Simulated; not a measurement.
# NaI: B_T against temperature, fitted and tested on a withheld row

System: NaI, 1 Na and 1 I in the cell, space group Fm-3m. Cell as run: a = 4.426, b = 4.426, c = 4.426 Å, angles 60.0, 60.0, 60.0°, 2 atoms. From the study “NaI (Fm-3m): thermal expansion from first principles”.

Method: DFT LDA, scalar-relativistic, plane waves, PAW. Settings shared by all rows: cutoff 487.2 eV, 8×8×8 k-mesh, fixed occupations, search for lower states off, menu sort level, 2×2×2 q-mesh, PAW set soft 2. The program's warnings: thermal expansion settings.

Quasi-harmonic; a, b, c are the run's own cell vectors.

Computed values, one withheld:

```csv
temperature (K),B_T (GPa)
0,20.21
25,20.18
50,20.01
75,19.76
100,19.46
125,19.15
150,18.83
175,18.51
200,18.17
225,17.83
250,17.48
275,17.12
298.15,16.78
300,16.75
325,16.37
350,15.98
375,15.58
400,15.17
425,14.75
450,?
475,13.85
500,13.38
```

Q: Choose a law, fit it, and give the withheld B_T (temperature = 450 K).

**Law.** Once most modes are excited, both the growth of the volume and the vibrations' own part of the curvature go almost in proportion to T, so B_T is close to a straight line. Only rows from 300 K up are used. In symbols, B_T = c0 + c1 τ, τ = T/100 K, with B_T in GPa.

**Fit.** Least squares on 8 rows: the means are 3.9375 for τ and 15.2288 for the value; the sums about the means are Sxx = 3.46875 and Sxy = -5.84313. So c1 = Sxy/Sxx = -1.6845 and c0 = 15.2288 − c1 × 3.9375 = 21.8615.

```csv
temperature (K),τ,computed,fit,computed − fit
300,3,16.75,16.808,-0.058
325,3.25,16.37,16.387,-0.017
350,3.5,15.98,15.966,0.014
375,3.75,15.58,15.545,0.035
400,4,15.17,15.123,0.046
425,4.25,14.75,14.702,0.048
475,4.75,13.85,13.860,-0.010
500,5,13.38,13.439,-0.059
```

The modulus falls by 1.68 GPa for each 100 K, 10 % of its value at 300 K.

**Prediction.** At temperature = 450 K, τ = 4.5, so the law predicts 14.281 GPa. The computed value is 14.31 GPa, 0.029 above the prediction (0.2 % of it). The row lies between fitted rows, so this is an interpolation. The miss is smaller than the rms residual of the fit, 0.040.

Measured cost: 1.9 min on 8 threads of Arm Neoverse V2, shared host (DFPT phonons and thermal expansion, LDA, NaI, 2 atoms, k-mesh 8×8×8, cutoff 487.2 eV, q-mesh 2×2×2).

[Logs are printed without paths, hosts, clocks, repeated set-up lines and the standing remarks that a program may print on its own settings, such as how far it seeks lower states.]

[Hosts, paths, dates, database ids (printed as entryN), source tags and the programs' standing remarks are cut or masked in the printed files.]

[A step with changed settings may run another functional than the one named; its input shows which.]

[Pressures of single members of a volume series are the stress at the run's cutoff; with an incomplete basis they can lie off −dE/dV of the same runs, and they are not shown converged.]
